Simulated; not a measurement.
# Charge state 0 of Pt_Al in AlN (F-43m), part 2 of 2

Wanted: the geometry of Pt_Al at charge 0 in AlN (F-43m), and the states that it brings. We take a cell of 54 host atoms with 1 Al taken out and 1 Pt put in.

Plane-wave PAW DFT, r2SCAN; relaxation and single points of a defect supercell.

So far: The starting structure; Relaxing the atoms, r2SCAN.

**3. Single point on the relaxed structure**

Level of this step: plane-wave PAW DFT, r2SCAN; single point of a neutral defect supercell on the structure relaxed with r2SCAN; PAW set soft_1.

Defect states can disperse in a cell of this size, so the energy is taken again at a 2×2×2 shifted mesh, on the relaxed structure. This run also reports how far each state near the gap is spread, and the spin density at the nuclei.

The sampling is now a 2×2×2 shifted mesh.

Contents of q0_M1.point/input.yaml:

```yaml
crystal:
  checkpoint: "../q0_M1.relax.run"
  host: checkpoint
basis:
  ecutwfc: 500
  xc_grid: 2
hamiltonian:
  xc: r2scan
  pseudopotentials: { kind: paw, paw: { folder: soft_1 } }
kpoints:
  mp_grid: { grid: [2, 2, 2], shift: [0.5, 0.5, 0.5] }
magnetization:
  spin_polarized: true
  initial_magnetization: 1
  spin_locking: { lock_magnetization: hard }
scf:
  occupations: { method: fermi_dirac, width: 0.01 }
  max_iter: 60
output:
  forces: true
  eigenvalues: true
  charged_corrections:
    epsilon: 4.64
    static_epsilon: 8.51
    defect_position: [0.333333, 0.666667, 0.666667]
  eigenstates: { localisation: true }
  populations: true
  efg: {}
checkpoint:
  read: "../q0_M1.relax.run"
  write: "../q0_M1.point.run"
  compress: false
  write_wavefunctions: false
  write_every: 100000
```

Started as:

```console
> dft run input.yaml --threads 4 --pin off --max-ram 7536MiB --backend cpu --events-out ev --progress --plain --runs-dir out
```

Numbers of over 12 decimals in the logs are rounded to 6 here.

The log of the run:

```text
[...]
crystal.checkpoint: the structure is that of <dir>, a `relax` run, at its step 10: its result, under r2scan at a charge of 0 e; 54 atoms read, 0 with a starting moment; crystal.structure_sha256 for this input is
Pt: output.efg is read without spin–orbit coupling, which moves field gradients at and beside such atoms by some per cent and up to a factor of two; PAW files take it under magnetization.noncollinear and magnetization.spin_orbit
[...]
Crystal: 54 atoms, lattice volume = 563.102 Å³
Basis set: ecut = 500 eV, 14331 PW (Γ), exchange–correlation on 144×144×144 points (8 copies of the dense FFT grid, shifted against one another)
Bands: 170, of which v1, the nominal top of the filled ones, is band 116 counted from 1 (115 counted from 0)
Symmetry: 1 space group operations
[...]
k-points: 4 of 8 (time reversal used)
[...]
Stability of the state it starts from, as read at its close in the collinear treatment: not read, because the mixer in use, unlike msr1, does not test its closes by its own steps (another_mixer); its run was given moments
Starting moments: Σ|m| = 1 μB on 54 of 54 sites; this step starts from the density that it was given
[...]
SCF iter  11: F=-37057.869203 eV  HF=-37057.869203 eV  |F-HF|=4.26e-9  |Δ(HF+E_count)|=   1.12e-8  Δρ=1.08e-6 (↑1.08e-6 ↓8.83e-7)  dr2=1.33e-8  dr2_τ=2.11e-10  dr2_m=5.64e-10  M=1.000 μB ∫|m|=2.435 μB  ethr=1.43e-11  ⟨swp⟩=3.0  Hψ=3240  notcnv=0
SCF 1 converged in 11 iterations: F = -37057.869203 eV  dr2 = 1.33e-8
[...]
this state was not tested for a lower state beside it, because the mixer in use, unlike msr1, does not test its closes by its own steps (another_mixer; see scf.mixing.algorithm and scf.lower_state_search)
SCF converged after 11 iterations
Magnetization: 1.0000 μB (116.0000 up, 115.0000 down)
Absolute magnetization: 2.4750 μB (∫|ρ↑−ρ↓|, with the PAW one-centre terms)
[...]
Per-site moments (μB) at R_I (Å): [(9.070757180140197e-5, 0.779601), (5.579979884497401e-5, 0.779403), (-7.49699143976329e-6, 0.779392), [... 51 left out ...]
Free energy (F): -37057.869203 eV
[...]
Internal energy: -37057.869203 eV  (E = F + TS)
E sigma→0 (E₀):  -37057.869203 eV
Fermi energy:    8.887027 (↑ 8.948972, ↓ 8.837717) eV
[...]
--- Forces (eV/Å), atoms counted from 1 ---
  atom   1  Al     0.05080715     0.03011814     0.03689030
  atom   2  N     -0.04838403    -0.03875241    -0.04568378
  [... 10 atoms left out ...]
  atom  13  Al     0.07912425    -0.06795063    -0.02150304
  [... 4 atoms left out ...]
  atom  18  N     -0.11820590     0.10058896     0.04346855
  [... 4 atoms left out ...]
  atom  23  Al     0.05883132    -0.02045171     0.06742822
  [... 1 atom left out ...]
  atom  25  Al    -0.07061769     0.07907804    -0.01832987
  [... 4 atoms left out ...]
  atom  30  N      0.09876488    -0.12270659     0.04063971
  atom  31  Al     0.08314810     0.08451645    -0.02273268
  [... 2 atoms left out ...]
  atom  34  N      0.14474831     0.14576661    -0.10836629
  atom  35  Pt    -0.05772997    -0.05642508     0.13339229
  atom  36  N     -0.11105857    -0.11361527    -0.07742211
  [... 16 atoms left out ...]
  atom  53  Al    -0.01983250     0.06022731     0.06799625
  [... 1 atom left out ...]
  max |Σ_I F_I| component: 4.10e-2 eV/Å
--- PAW observables at the nuclei: V_zz in 10²¹ V/m², potentials from the cell's mean, atoms counted from 1 ---
  [... 24 lines on atoms farther from the defect left out ...]
  atom  13  Al V_zz =    -0.709984   η = 0.8816   by run symmetry: allowed
            electrostatic potential = -1231.476518 V   contact ρ = 10108.245009 e/Å³   contact ρ_s (e/Å³): all electrons -0.000335, valence -0.000044
  [... 8 lines on atoms farther from the defect left out ...]
  atom  18  N  V_zz =    +5.387714   η = 0.1089   by run symmetry: allowed
[...]
atom  23  Al V_zz =    -0.626228   η = 0.5759   by run symmetry: allowed
[...]
atom  25  Al V_zz =    -0.709558   η = 0.8887   by run symmetry: allowed
[...]
atom  30  N  V_zz =    +5.393455   η = 0.1083   by run symmetry: allowed
[...]
atom  31  Al V_zz =    -0.665755   η = 0.4739   by run symmetry: allowed
[...]
atom  34  N  V_zz =    +5.223616   η = 0.0526   by run symmetry: allowed
[...]
atom  35  Pt V_zz =    -5.955181   η = 0.4467   by run symmetry: allowed
[...]
atom  36  N  V_zz =    +5.111292   η = 0.0850   by run symmetry: allowed
[...]
atom  53  Al V_zz =    -0.627022   η = 0.5773   by run symmetry: allowed
[...]
--- Band table (eV; the first three rows and the last of 8) ---
[...]
[... further k-points left out ...]
--- Löwdin populations: 54 sites ---
  site symbol       q [e]    m [muB]
     0     Al      1.8853     0.0003
     1      N      6.0465     0.0001
  [... 10 atoms left out ...]
    12     Al      1.9103     0.0101
  [... 4 atoms left out ...]
    17      N      5.9340     0.2067
  [... 4 atoms left out ...]
    22     Al      1.9029     0.0023
  [... 1 atom left out ...]
    24     Al      1.9103     0.0101
  [... 4 atoms left out ...]
    29      N      5.9337     0.2067
    30     Al      1.9066     0.0074
  [... 2 atoms left out ...]
    33      N      5.9529     0.3048
    34     Pt     16.9670     0.4201
    35      N      5.9547    -0.2682
  [... 16 atoms left out ...]
    52     Al      1.9028     0.0023
  [... 1 atom left out ...]
  spilling = 0.007934 (of n_electrons = 231.000000)
```

Wall time 2.1 min (4 threads of Arm Neoverse V1, shared host); peak memory 3.1 GiB; 8.2 min of CPU time.

Under r2SCAN at a 2×2×2 shifted mesh the largest force component on this structure is 0.15 eV/Å, so it isn't at rest in these settings.

States next to the filling edge at the first k-point, on the run's own zero (eigenstates.tsv). The participation number counts the atoms that a state is spread over, of 54; bands count from 0.

```csv
spin,band,energy (eV),occupation,participation,largest share on,share
down,109,6.764,1.00,29.5,N20,0.06
down,110,6.969,1.00,27.4,N40,0.07
down,111,6.974,1.00,26.9,N2,0.07
down,112,7.413,1.00,4.9,Pt35,0.42
down,113,7.470,1.00,4.9,Pt35,0.42
down,114,8.466,1.00,4.8,Pt35,0.38
down,115,9.572,0.00,4.6,Pt35,0.40
down,116,9.658,0.00,4.7,Pt35,0.39
down,117,12.208,0.00,45.7,Pt35,0.06
down,118,12.362,0.00,48.9,N10,0.03
down,119,12.432,0.00,47.3,Al9,0.04
up,110,6.959,1.00,25.6,N40,0.08
up,111,6.965,1.00,25.4,N2,0.07
up,112,7.321,1.00,5.4,Pt35,0.39
up,113,7.345,1.00,5.4,Pt35,0.39
up,114,8.596,1.00,5.2,Pt35,0.34
up,115,8.609,1.00,5.3,Pt35,0.35
up,116,9.288,0.00,4.6,Pt35,0.41
up,117,12.135,0.00,37.8,Pt35,0.08
up,118,12.349,0.00,46.8,N10,0.03
up,119,12.415,0.00,47.3,Al9,0.04
up,120,12.430,0.00,46.7,Al9,0.04
```

Under r2SCAN at the first k-point of a 2×2×2 shifted mesh, the highest filled state is spin up, spread over 5 of 54 atoms, and the lowest empty one, 0.68 eV above it, is spin up, spread over 5 of 54 atoms.

Valence electrons by atom (Löwdin), nearest atoms first, with the excess over far atoms of the same element, which can also hold differences between inequivalent host sites (the log counts sites from 0):

```csv
atom,distance from the centre (Å),electrons,excess
Pt35,0.09,16.967,-
N36,2.08,5.955,-0.094
N34,2.09,5.953,-0.096
N30,2.10,5.934,-0.115
N18,2.11,5.934,-0.115
Al31,3.10,1.907,0.021
Al25,3.10,1.910,0.024
Al13,3.10,1.910,0.024
```

The largest moments in the atoms' spheres: Pt35 0.31, N34 0.19, N36 -0.16, N30 0.13, N18 0.13, N42 0.03 μB.

From the caveats of place-levels on the r2SCAN run of this state at a 2×2×2 shifted mesh, each cut to its opening words:

- charge 0 (1 μB): its alignment with the host at atomic sites is doubtful: the mean over the far sites moves by +0.1184 eV from their farther parts to their nearer, more than [...]
- charge 0 (1 μB): flagged: stability check not made

**4. Results**

| Quantity | Value |
| --- | --- |
| charge | 0 |
| total moment | 1.00 μB, locked in the input |
| energy gained in the first finished relaxation of this state as set up | 3.33 eV, from the randomly displaced start |
| largest displacement from the ideal sites | 0.22 Å |
| neighbours of Pt35 | N 2.06, N 2.06, N 2.13, N 2.14, Al 3.04, Al 3.04, Al 3.05, Al 3.05 Å |
| move of Pt35 off its site | 0.10 Å |
| highest filled state at the first k-point | spin up, spread over 5 of 54 atoms |
| lowest empty state at the first k-point | 0.68 eV above it, spin up, spread over 5 of 54 atoms |
| largest moment in an atom's sphere | 0.31 μB on Pt35 |

In words: At charge 0 the cell relaxes by 3.33 eV from its start (a figure that depends in part on that start) in its first finished relaxation; after the last one (r2SCAN) atoms stand up to 0.22 Å from the ideal sites; at the first k-point the highest filled state is spread over 5 of 54 atoms and the lowest empty one lies 0.68 eV above it. place-levels (r2SCAN) holds charge 0 at 1 μB, and puts (+1/0) at 1.30 eV and (0/−1) at 2.32 eV above the valence top, with a gap of 3.92 eV. The energy fell by 3.332 eV from the randomly displaced start; against the sites as typed, N18 ends farthest off, by 0.22 Å, once the mean shift is taken out. What this leaves open: r2SCAN makes the gap too small and tends to spread out bound carriers; spin–orbit coupling, which can matter with heavy atoms, is left out; force components of up to 0.15 eV/Å remain in a run at the final settings.

[Logs are printed without paths, hosts, clocks, repeated set-up lines and the standing remarks that a program may print on its own settings, such as how far it seeks lower states.]

[Hosts, paths, dates, database ids (printed as entryN), source tags and the programs' standing remarks are cut or masked in the printed files.]

[A defect's name tells the site on which it was built; relaxed atoms can leave that site.]

[For some hosts the program warned that the k-mesh of the response run may be too coarse for force constants and the static dielectric constant; such warnings are not shown here.]
